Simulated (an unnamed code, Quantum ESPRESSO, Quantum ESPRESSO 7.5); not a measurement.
## Ta(110), 5 layers: vacuum level and surface dipole

Wanted: work functions and the surface dipole of Ta(110), 5 layers at several levels, with their cost.

Program: Quantum ESPRESSO 7.5. Level of theory: plane-wave DFT, PBE, GBRV ultrasoft pseudopotentials (geometry and cross-check by the unnamed code with PAW datasets; geometry under PBE). Results are calculated unless marked as measured.

Experimental background.

“Anisotropic work function of elemental crystals” (2019, arxiv:1902.07811) quotes from earlier work for Ta (clean (110) face): work function (clean (110) face) 4.74 eV.

### 1. Starting point

The cell holds 5 atoms: 5 Ta. Its edges and angles: a = 2.867 Å, b = 2.867 Å, c = 25.362 Å, α = 90.0°, β = 90.0°, γ = 70.5°. It derives from Ta. Vacuum lies along c.

### 2. Geometry from the unnamed code

The geometry comes first, from a plane-wave PAW code, so that the later runs on this slab share one structure.

input.yaml

```yaml
crystal:
  lattice:
    - [2.3405234457, -1.655, 0.0]
    - [2.3405234457, 1.655, 0.0]
    - [0.0, 0.0, 25.3620937829]
  atoms:
    - { symbol: Ta, position: [0.0, 0.0, 0.3154313705] }
    - { symbol: Ta, position: [0.5, 0.5, 0.4077156852] }
    - { symbol: Ta, position: [0.0, 0.0, 0.5] }
    - { symbol: Ta, position: [0.5, 0.5, 0.5922843148] }
    - { symbol: Ta, position: [0.0, 0.0, 0.6845686295] }
kpoints:
  mp_grid: { grid: [10, 10, 1] }
hamiltonian:
  xc: pbe
scf:
  occupations: { method: fermi_dirac, width: 0.1 }
  convergence: { dr2_threshold: 1.0e-08 }
efield:
  axis: 3
  dipole_correction: true
  ramp_position: 0.97
  ramp_width: 0.04
relax:
  f_tol: 0.01
  constraints: [{ sites: [2] }]
output:
  write_potential: true
  write_density: true
  volumetric_format: npy
```

Launch:

```
$ dft run input.yaml --threads 4 --pin off --max-ram 8192MiB --backend cpu --events-out ev --progress --plain --runs-dir out
```

Numbers of over 12 decimals in the logs are rounded to 6 here.

The program printed:

```text
Engine: dft, aarch64-unknown-linux-gnu
Pseudopotentials: kind: paw
Pseudopotential: Ta, paw, valence charge 13, recommended cutoff 420 eV (normal), Ta.paw
Functional definition: PBE
  parameter kappa = 0.804
  parameter beta = 0.066725
  exchange = pbe_x(kappa = kappa, mu = beta*pi^2/3)
  correlation = pbe_c(beta = beta)
Crystal: 5 atoms, lattice volume = 196.484 Å³
Basis set: ecut = 420 eV, 3867 PW (Γ), exchange–correlation on 40×40×360 points (8 copies of the dense FFT grid, shifted against one another)
Bands: 39, of which v1, the nominal top of the filled ones, is band 33 counted from 1 (32 counted from 0)
Symmetry: 4 space group operations
k-points: 31 of 100
Non-local potential: Ta, projectors of the file, l = 0: 3, l = 1: 2, l = 2: 2, l = 3: 1
PAW form: soft (Blöchl's): semilocal exchange-correlation on the pseudo side does not see the compensation charge
PAW one-centre angular grid: Ta, 590 points (default); XC on 64 Gauss nodes
Initial density: superposition of atomic densities (neutral atoms: chi_scale 0, normalization atom), corrected by the library's trained network
Initial wavefunctions: pseudopotential atomic-orbital guess
Functional: x = pbe(κ = 0.804, μ = 0.219515), c = pbe(β = 0.066725)
SCF iter   1: F=—  HF=-49659.101184 eV  |F-HF|=—  |Δ(HF+E_count)|=         —  Δρ=7.52e-3  dr2=3.77e0  ethr=1.77e-3  p=-0.000 e·Å  D=-3.79e-4 V/Å  ΔV_dip=0.01 eV  dr2_dipole=6.72e-4  V_vac-E_F(+/−)=5.09/5.08 eV  ⟨swp⟩=8.0  Hψ=5671  notcnv=0
efield: sawtooth ramp at fractional position 0.9700 (set: `efield.ramp_position`, or a place that a band, a saddle search or an elastic batch's reference lends), width 0.0400; the density the first Hamiltonian is built on has a dipole p = -0.000 e·Å; the dipole correction subtracts the counter field D = -3.79e-4 V/Å, which shifts the + side's vacuum level by +0.01 eV against the − side's; the planar-averaged density in the ramp window peaks in size at 2.9e-5 e/Å³
preconditioner: auto → LDOS  [metal: Δε(μ)=0.019 eV  Ē_g=3.752 eV  σ=0.100 eV  W_gap=0.05  n_scr=18 (ndim 8)  ℏωp=13.2 eV  f_vac=0.466  D(μ)=7.50/eV (n_scr^D=56)  β→1.0]
SCF iter   2: F=—  HF=-49659.025046 eV  |F-HF|=—  |Δ(HF+E_count)|=   7.61e-2  Δρ=1.89e-3  dr2=3.10e-2  ethr=1.77e-3  p=-0.000 e·Å  D=-1.22e-4 V/Å  ΔV_dip=0.00 eV  dr2_dipole=3.88e-5  V_vac-E_F(+/−)=4.83/4.82 eV  ⟨swp⟩=2.2  Hψ=1512  notcnv=0
SCF iter   3: F=—  HF=-49659.026109 eV  |F-HF|=—  |Δ(HF+E_count)|=   1.06e-3  Δρ=5.81e-4  dr2=4.39e-3  ethr=4.77e-5  p=-0.000 e·Å  D=-1.68e-5 V/Å  ΔV_dip=0.00 eV  dr2_dipole=1.11e-7  V_vac-E_F(+/−)=4.81/4.81 eV  ⟨swp⟩=2.3  Hψ=1632  notcnv=0
SCF iter   4: F=—  HF=-49659.026050 eV  |F-HF|=—  |Δ(HF+E_count)|=   5.90e-5  Δρ=1.37e-4  dr2=1.12e-4  ethr=6.76e-6  p=-0.000 e·Å  D=-1.12e-5 V/Å  ΔV_dip=0.00 eV  dr2_dipole=2.39e-8  V_vac-E_F(+/−)=4.79/4.79 eV  ⟨swp⟩=2.2  Hψ=1679  notcnv=0
SCF iter   5: F=—  HF=-49659.026060 eV  |F-HF|=—  |Δ(HF+E_count)|=   1.05e-5  Δρ=3.95e-5  dr2=4.56e-6  ethr=1.72e-7  p=-0.000 e·Å  D=-3.74e-6 V/Å  ΔV_dip=0.00 eV  dr2_dipole=2.10e-9  V_vac-E_F(+/−)=4.80/4.80 eV  ⟨swp⟩=2.8  Hψ=2138  notcnv=0
SCF iter   6: F=—  HF=-49659.025906 eV  |F-HF|=—  |Δ(HF+E_count)|=   1.55e-4  Δρ=1.37e-5  dr2=6.10e-7  ethr=7.01e-9  p=-0.000 e·Å  D=-1.66e-6 V/Å  ΔV_dip=0.00 eV  dr2_dipole=6.32e-10  V_vac-E_F(+/−)=4.80/4.80 eV  ⟨swp⟩=2.5  Hψ=2196  notcnv=0
SCF iter   7: F=—  HF=-49659.025906 eV  |F-HF|=—  |Δ(HF+E_count)|=   2.62e-7  Δρ=4.07e-6  dr2=3.32e-8  ethr=9.39e-10  p=-0.000 e·Å  D=-8.17e-9 V/Å  ΔV_dip=0.00 eV  dr2_dipole=5.79e-11  V_vac-E_F(+/−)=4.80/4.80 eV  ⟨swp⟩=2.8  Hψ=2394  notcnv=0
SCF iter   8: F=-49659.025906 eV  HF=-49659.025906 eV  |F-HF|=1.21e-8  |Δ(HF+E_count)|=   4.73e-8  Δρ=1.07e-6  dr2=4.30e-9  ethr=1.54e-11  p=0.000 e·Å  D=6.45e-7 V/Å  ΔV_dip=-0.00 eV  dr2_dipole=1.36e-13  V_vac-E_F(+/−)=4.80/4.80 eV  ⟨swp⟩=11.2  Hψ=9212  notcnv=0
SCF 1 converged in 8 iterations: F = -49659.025906 eV  dr2 = 4.30e-9
  greatest PAW one-centre occupation: 0.999 electrons in one spin orbital (limit 2), on the Ta atom at site 1 (counted from 0), in its partial waves of l = 0
relax step   1: F+E_penalty+E_count = -49659.02590583 eV  Δ(F+E_penalty+E_count) = +0.000e0 eV  max|allowed force component| = 4.739e-1 eV/Å  Δτ_max = 0.0000 Å  (8 SCF iters, accepted)
Initial density: handed on by an earlier stage of this run
Initial wavefunctions: those handed on with the density
SCF iter   1: F=—  HF=-49659.163988 eV  |F-HF|=—  |Δ(HF+E_count)|=         —  Δρ=1.46e-2  dr2=2.20e0  ethr=3.10e-3  p=-0.000 e·Å  D=-1.02e-5 V/Å  ΔV_dip=0.00 eV  dr2_dipole=5.13e-7  V_vac-E_F(+/−)=4.83/4.83 eV  ⟨swp⟩=6.3  Hψ=3563  notcnv=0
efield: sawtooth ramp at fractional position 0.9700 (set: `efield.ramp_position`, or a place that a band, a saddle search or an elastic batch's reference lends), width 0.0400; the density the first Hamiltonian is built on has a dipole p = -0.000 e·Å; the dipole correction subtracts the counter field D = -1.02e-5 V/Å, which shifts the + side's vacuum level by +0.00 eV against the − side's; the planar-averaged density in the ramp window peaks in size at 1.6e-5 e/Å³
preconditioner: auto → LDOS  [metal: Δε(μ)=0.011 eV  Ē_g=3.930 eV  σ=0.100 eV  W_gap=0.03  n_scr=18 (ndim 8)  ℏωp=13.2 eV  f_vac=0.484  D(μ)=6.34/eV (n_scr^D=38)  β→1.0]
SCF iter   2: F=—  HF=-49659.027289 eV  |F-HF|=—  |Δ(HF+E_count)|=   1.37e-1  Δρ=9.46e-3  dr2=7.47e-1  ethr=3.10e-3  p=0.000 e·Å  D=8.68e-5 V/Å  ΔV_dip=-0.00 eV  dr2_dipole=4.01e-5  V_vac-E_F(+/−)=4.36/4.37 eV  ⟨swp⟩=3.6  Hψ=2203  notcnv=0
SCF iter   3: F=—  HF=-49658.937306 eV  |F-HF|=—  |Δ(HF+E_count)|=   9.00e-2  Δρ=2.52e-3  dr2=4.63e-2  ethr=1.15e-3  p=0.000 e·Å  D=5.39e-5 V/Å  ΔV_dip=-0.00 eV  dr2_dipole=4.86e-6  V_vac-E_F(+/−)=4.60/4.60 eV  ⟨swp⟩=3.8  Hψ=2450  notcnv=0
SCF iter   4: F=—  HF=-49658.931382 eV  |F-HF|=—  |Δ(HF+E_count)|=   5.92e-3  Δρ=6.49e-4  dr2=1.65e-3  ethr=7.13e-5  p=0.000 e·Å  D=2.25e-5 V/Å  ΔV_dip=-0.00 eV  dr2_dipole=8.11e-7  V_vac-E_F(+/−)=4.60/4.60 eV  ⟨swp⟩=2.4  Hψ=1948  notcnv=0
SCF iter   5: F=—  HF=-49658.931775 eV  |F-HF|=—  |Δ(HF+E_count)|=   3.93e-4  Δρ=1.32e-4  dr2=3.73e-5  ethr=2.55e-6  p=-0.000 e·Å  D=-4.09e-6 V/Å  ΔV_dip=0.00 eV  dr2_dipole=2.92e-9  V_vac-E_F(+/−)=4.61/4.61 eV  ⟨swp⟩=2.0  Hψ=1577  notcnv=0
SCF iter   6: F=—  HF=-49658.931812 eV  |F-HF|=—  |Δ(HF+E_count)|=   3.63e-5  Δρ=3.87e-5  dr2=6.17e-6  ethr=5.73e-8  p=-0.000 e·Å  D=-4.94e-6 V/Å  ΔV_dip=0.00 eV  dr2_dipole=1.36e-10  V_vac-E_F(+/−)=4.61/4.61 eV  ⟨swp⟩=3.0  Hψ=2396  notcnv=0
[...]
SCF iter   5: F=—  HF=-49659.067309 eV  |F-HF|=—  |Δ(HF+E_count)|=   3.31e-5  Δρ=6.43e-5  dr2=8.57e-6  ethr=1.02e-6  p=-0.000 e·Å  D=-2.52e-6 V/Å  ΔV_dip=0.00 eV  dr2_dipole=1.38e-9  V_vac-E_F(+/−)=4.74/4.74 eV  ⟨swp⟩=2.0  Hψ=1741  notcnv=0
SCF iter   6: F=—  HF=-49659.067158 eV  |F-HF|=—  |Δ(HF+E_count)|=   1.51e-4  Δρ=1.57e-5  dr2=8.81e-7  ethr=1.32e-8  p=-0.000 e·Å  D=-1.01e-6 V/Å  ΔV_dip=0.00 eV  dr2_dipole=4.20e-10  V_vac-E_F(+/−)=4.74/4.74 eV  ⟨swp⟩=3.0  Hψ=2278  notcnv=0
SCF iter   7: F=—  HF=-49659.067158 eV  |F-HF|=—  |Δ(HF+E_count)|=   3.32e-7  Δρ=5.05e-6  dr2=1.28e-7  ethr=1.36e-9  p=-0.000 e·Å  D=-1.84e-7 V/Å  ΔV_dip=0.00 eV  dr2_dipole=4.34e-11  V_vac-E_F(+/−)=4.74/4.74 eV  ⟨swp⟩=2.7  Hψ=2278  notcnv=0
SCF iter   8: F=—  HF=-49659.067158 eV  |F-HF|=—  |Δ(HF+E_count)|=   1.73e-9  Δρ=1.43e-6  dr2=1.95e-8  ethr=1.97e-10  p=-0.000 e·Å  D=-4.55e-7 V/Å  ΔV_dip=0.00 eV  dr2_dipole=4.77e-12  V_vac-E_F(+/−)=4.74/4.74 eV  ⟨swp⟩=2.8  Hψ=2270  notcnv=0
SCF iter   9: F=-49659.067158 eV  HF=-49659.067158 eV  |F-HF|=1.75e-10  |Δ(HF+E_count)|=   9.76e-9  Δρ=4.60e-7  dr2=1.14e-9  ethr=1.54e-11  p=-0.000 e·Å  D=-2.81e-7 V/Å  ΔV_dip=0.00 eV  dr2_dipole=2.12e-13  V_vac-E_F(+/−)=4.74/4.74 eV  ⟨swp⟩=10.3  Hψ=8491  notcnv=0
SCF 3 converged in 9 iterations: F = -49659.067158 eV  dr2 = 1.14e-9
  greatest PAW one-centre occupation: 0.999 electrons in one spin orbital (limit 2), on the Ta atom at site 4 (counted from 0), in its partial waves of l = 0
relax step   3: F+E_penalty+E_count = -49659.06715821 eV  Δ(F+E_penalty+E_count) = -4.125e-2 eV  max|allowed force component| = 4.113e-2 eV/Å  Δτ_max = 0.0809 Å  (9 SCF iters, accepted)
SCF iter   1: F=—  HF=-49659.067998 eV  |F-HF|=—  |Δ(HF+E_count)|=         —  Δρ=7.04e-4  dr2=1.01e-2  ethr=9.72e-5  p=0.000 e·Å  D=3.54e-7 V/Å  ΔV_dip=-0.00 eV  dr2_dipole=9.55e-10  V_vac-E_F(+/−)=4.73/4.74 eV  ⟨swp⟩=2.2  Hψ=1925  notcnv=0
efield: sawtooth ramp at fractional position 0.9700 (set: `efield.ramp_position`, or a place that a band, a saddle search or an elastic batch's reference lends), width 0.0400; the density the first Hamiltonian is built on has a dipole p = 0.000 e·Å; the dipole correction subtracts the counter field D = 3.54e-7 V/Å, which shifts the + side's vacuum level by -0.00 eV against the − side's; the planar-averaged density in the ramp window peaks in size at 2.4e-6 e/Å³
preconditioner: auto → LDOS  [metal: Δε(μ)=0.014 eV  Ē_g=3.756 eV  σ=0.100 eV  W_gap=0.03  n_scr=18 (ndim 8)  ℏωp=13.2 eV  f_vac=0.472  D(μ)=6.76/eV (n_scr^D=48)  β→1.0]
SCF iter   2: F=—  HF=-49659.067704 eV  |F-HF|=—  |Δ(HF+E_count)|=   2.93e-4  Δρ=3.32e-4  dr2=8.52e-4  ethr=1.56e-5  p=-0.000 e·Å  D=-5.03e-6 V/Å  ΔV_dip=0.00 eV  dr2_dipole=1.13e-7  V_vac-E_F(+/−)=4.75/4.75 eV  ⟨swp⟩=1.8  Hψ=1617  notcnv=0
SCF iter   3: F=—  HF=-49659.067626 eV  |F-HF|=—  |Δ(HF+E_count)|=   7.86e-5  Δρ=1.36e-4  dr2=2.74e-4  ethr=1.31e-6  p=-0.000 e·Å  D=-1.27e-6 V/Å  ΔV_dip=0.00 eV  dr2_dipole=1.58e-8  V_vac-E_F(+/−)=4.74/4.74 eV  ⟨swp⟩=2.2  Hψ=2093  notcnv=0
SCF iter   4: F=—  HF=-49659.067609 eV  |F-HF|=—  |Δ(HF+E_count)|=   1.67e-5  Δρ=3.57e-5  dr2=2.14e-5  ethr=4.22e-7  p=-0.000 e·Å  D=-4.45e-7 V/Å  ΔV_dip=0.00 eV  dr2_dipole=1.33e-9  V_vac-E_F(+/−)=4.74/4.74 eV  ⟨swp⟩=2.1  Hψ=1511  notcnv=0
SCF iter   5: F=—  HF=-49659.067600 eV  |F-HF|=—  |Δ(HF+E_count)|=   8.57e-6  Δρ=8.60e-6  dr2=5.96e-7  ethr=3.30e-8  p=-0.000 e·Å  D=-1.49e-7 V/Å  ΔV_dip=0.00 eV  dr2_dipole=2.12e-11  V_vac-E_F(+/−)=4.74/4.74 eV  ⟨swp⟩=1.9  Hψ=1537  notcnv=0
SCF iter   6: F=—  HF=-49659.067450 eV  |F-HF|=—  |Δ(HF+E_count)|=   1.51e-4  Δρ=2.46e-6  dr2=1.72e-8  ethr=9.17e-10  p=-0.000 e·Å  D=-6.01e-8 V/Å  ΔV_dip=0.00 eV  dr2_dipole=3.97e-12  V_vac-E_F(+/−)=4.74/4.74 eV  ⟨swp⟩=2.7  Hψ=2163  notcnv=0
SCF iter   7: F=-49659.067450 eV  HF=-49659.067450 eV  |F-HF|=1.68e-9  |Δ(HF+E_count)|=   1.31e-8  Δρ=1.09e-6  dr2=2.74e-9  ethr=1.54e-11  p=-0.000 e·Å  D=-6.27e-8 V/Å  ΔV_dip=0.00 eV  dr2_dipole=2.20e-13  V_vac-E_F(+/−)=4.74/4.74 eV  ⟨swp⟩=10.9  Hψ=9343  notcnv=0
SCF 4 converged in 7 iterations: F = -49659.067450 eV  dr2 = 2.74e-9
  greatest PAW one-centre occupation: 0.999 electrons in one spin orbital (limit 2), on the Ta atom at site 0 (counted from 0), in its partial waves of l = 0
relax step   4: F+E_penalty+E_count = -49659.06744973 eV  Δ(F+E_penalty+E_count) = -2.915e-4 eV  max|allowed force component| = 3.357e-3 eV/Å  Δτ_max = 0.0094 Å  (7 SCF iters, accepted)
NSCF: frozen V_eff on 31 k-points
the band table was solved once a step of the walk had ended and its energy, with any forces and stress, was formed, with the checks that follow a solve (5751 applications of the Hamiltonian). They found nothing against the state; the energy, forces and stress were not computed again (output.eigenvalues in the input reference)
WARN: The output density's exchange-correlation potential varies sharply where the density is thin. Do not read a vacuum level from v_tot or v_xc, or from such a field of the output density. On a cell that repeats whose density bears no net charge and no dipole along the vacuum's axis use v_es (v_loc + v_h of the components); under efield.dipole_correction with no amplitude use v_es + v_field, which holds any externa [...]
SCF converged after 7 iterations
Free energy (F): -49659.067450 eV
Harris-Foulkes:  -49659.067450 eV  (|F-HF|=1.68e-9)
Internal energy: -49658.844624 eV  (E = F + TS)
E sigma→0 (E₀):  -49658.956037 eV
Entropy (-TS):   -0.222826 eV (-44.565 meV/atom)
Fermi energy:    6.156196 eV
Dipole field:    D = 0.000001 V/Å  (p = 0.000001 e·Å, saw-weighted, corrected)
Work function:   Φ+ = 4.7424 eV   Φ− = 4.7425 eV
Levels:          The Fermi level and band energies are counted from a zero that moves with the ramp; work functions are not
--- Per-component energies (eV) ---
  E_band       = -1335.030460
  E_kinetic    = 1824.870269
  E_local      = -65595.092316  (includes V_loc(G=0)·N_el)
  E_nonlocal   = 74.633802
  E_hartree    = 31970.231455
  E_xc         = -1088.988043
  E_vxc        = -1015.805110  (∫ρ·V_xc dr)
  E_paw        = -41982.718273  (= ΣΔE_a)
  E_vpaw       = -564.091788  (= ΣTr[D̂ρ^β])
  E_aug_tail   = 0.000716  (compensation charges beyond the density's cutoff)
  E_efield     = 0.000000  (sawtooth field / dipole correction)
  E_vefield    = -0.000009  (∫n·V_field dr)
  E_ewald      = 25138.217766
  E_smearing   = -0.222826  (= −TS)
  E_closure    = -0.000000  (closes the sum)
  Σ components = -49659.067450   (vs F -49659.067450, Δ=0.00e0)
--- Forces (eV/Å), atoms counted from 1 ---
  atom   1  Ta    -0.00000000     0.00000000     0.00297978
  atom   2  Ta    -0.00000000    -0.00000000     0.00335724
  atom   3  Ta    -0.00000000     0.00000000     0.00000039
  atom   4  Ta     0.00000000    -0.00000000    -0.00334988
  atom   5  Ta     0.00000000     0.00000000    -0.00298784
  max |Σ_I F_I| component: 3.04e-7 eV/Å
--- Band table (eV; the first three rows and the last of 31) ---
  k-point 0: bands = [... 29 lower, 5.7694, 6.1797, 6.5043, 6.5740, 6.6640, 6.9717, 7.0611, 7.5157, ... 2 higher]
  k-point 1: bands = [... 29 lower, 5.6607, 6.1396, 6.3389, 6.3626, 6.6031, 6.9595, 7.0452, 7.2023, ... 2 higher]
  k-point 2: bands = [... 29 lower, 5.4805, 5.7632, 5.9089, 6.1024, 6.1072, 6.2365, 7.6195, 7.6523, ... 2 higher]
  k-point 30: bands = [... 29 lower, 5.6252, 6.0173, 7.3330, 7.9375, 7.9400, 8.4526, 8.4862, 9.2153, ... 2 higher]
--- Relaxed structure (4 steps of the walk, 3 accepted, 0 SCFs on fresh bases) ---
  F+E_penalty+E_count = -49659.06744973 eV   max|allowed force component| = 3.357e-3 eV/Å
  atoms:
    - { symbol: Ta, position: [-8.484903034820374e-19, -8.484903034820338e-19, 0.318253] }
    - { symbol: Ta, position: [0.500000, 0.500000, 0.406982] }
    - { symbol: Ta, position: [0.0, 0.0, 0.5] }
    - { symbol: Ta, position: [0.500000, 0.500000, 0.593018] }
    - { symbol: Ta, position: [8.484764122884754e-19, 8.4847641228847135e-19, 0.681748] }
```

Elapsed: 18 s, on 4 threads of Arm Neoverse V2, shared host; peak memory 0.54 GiB; 69 s of CPU time.

The steps of the relaxation:

```csv
step,energy less that of the first step (eV),largest force component (eV/Å)
1,0.0000,0.4739
2,0.0942,1.1039
3,-0.0413,0.0411
4,-0.0415,0.0034
```

Relaxation step 2 was tried and not accepted.

The atoms that moved most (Å):

```csv
atom,dx,dy,dz,length
Ta1,0.000,0.000,0.072,0.072
Ta5,0.000,0.000,-0.072,0.072
Ta2,0.000,0.000,-0.019,0.019
Ta4,0.000,0.000,0.019,0.019
```

Final coordinates:

```xyz
5
Lattice="2.3405 -1.6550 0.0000 2.3405 1.6550 0.0000 0.0000 0.0000 25.3621" Properties=species:S:1:pos:R:3
Ta    0.0000    0.0000    8.0716
Ta    2.3405    0.0000   10.3219
Ta    0.0000    0.0000   12.6810
Ta    2.3405    0.0000   15.0402
Ta    0.0000    0.0000   17.2905
```

The relaxation lowers the energy by 8 meV an atom. Held were the atoms numbered 3; the forces quoted are those on the free ones.

This step gave:

```
free energy                     : -49659.0674 eV
energy at zero smearing         : -49658.9560 eV
smearing term TS                : 0.2228 eV
Fermi energy                    : 6.156 eV
symmetry operations             : 4
work function of the upper face : 4.742 eV
work function of the lower face : 4.742 eV
dipole along the normal         : 6.24e-7 e·Å
```

(Part 1 of 5 ends here.)

[Logs are printed without paths, hosts, clocks, repeated set-up lines and the standing remarks that a program may print on its own settings, such as how far it seeks lower states.]

[Hosts, paths, dates, database ids (printed as entryN), source tags and the programs' standing remarks are cut or masked in the printed files.]

[Maps of the electrostatic potential energy from the unnamed code leave out the sawtooth potential of an applied field or a dipole correction, so their vacuum need not be flat; planar profiles and work functions include it.]
